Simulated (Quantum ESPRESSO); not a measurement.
# Calculated records

```json
{"subject": "Wannier-interpolated electron–phonon scattering in WC (P-6m2)", "lattice_ang": [[2.8828, 0.0, -0.0], [-1.4414, 2.4966, -0.0], [0.0, -0.0, 2.8093]], "atoms": [["W", 0.0, 0.0, 0.0], ["C", 0.6667, 0.3333, 0.5]], "method": "DFT LDA, scalar-relativistic, plane waves, PseudoDojo 0.4.1 norm-conserving pseudopotentials", "program": "Quantum ESPRESSO 7.5", "settings_of_one_run": "cutoff 1115.7 eV, cold occupations, smearing width 0.2721 eV, n Wannier 10, projections W: s;d, C: s;p, frozen window top 2.5 eV over the Fermi level, coarse k mesh 9×9×9, 3×3×3 q-mesh, 9×9×9 k-mesh, fine q mesh 19×19×17, fine mesh 38×38×34, delta width 0 eV; 0 is adaptive, window 0.32 eV, temperatures (150, 200, 273, 300, 400, 500) K", "cost": "15 runs, 65 min in all on 8 MPI ranks of Arm Neoverse V2, shared host (the runs of this entry)", "notes": "No branch goes imaginary on this path. The last refinement of the mesh moved the resistivity by 9 %, so it is not converged, and no rank of the meshes against a measured value means much. Between 150 and 500 K the resistivity rises by a factor of 2.46, against 3.33 for a straight line through the origin; phonon scattering should fall faster than that line on cooling, so the temperature dependence is not converged. Spin–orbit coupling is left out, though W is heavy. The q mesh of ph.x (3×3×3), the k mesh and smearing of the ground state (9×9×9) and EPW’s coarse k mesh (9×9×9) were not varied. Only scattering by harmonic phonons counts; impurities, grain boundaries and thermal expansion are left out.", "results": {"wannier_functions_band_error": "10 functions; 8 meV r.m.s.", "resistivity_at_300_k_20x20x18": "11.8 μΩ cm", "resistivity_at_300_k_26x26x22": "15.5 μΩ cm", "resistivity_at_300_k_32x32x28": "18.2 μΩ cm", "resistivity_at_300_k_38x38x34": "16.5 μΩ cm"}}
```

[The logs of pw.x and epw.x are selected lines.]

[Logs are printed without paths, hosts, clocks, repeated set-up lines and the standing remarks that a program may print on its own settings, such as how far it seeks lower states.]

[Hosts, paths, dates, database ids (printed as entryN), source tags and the programs' standing remarks are cut or masked in the printed files.]
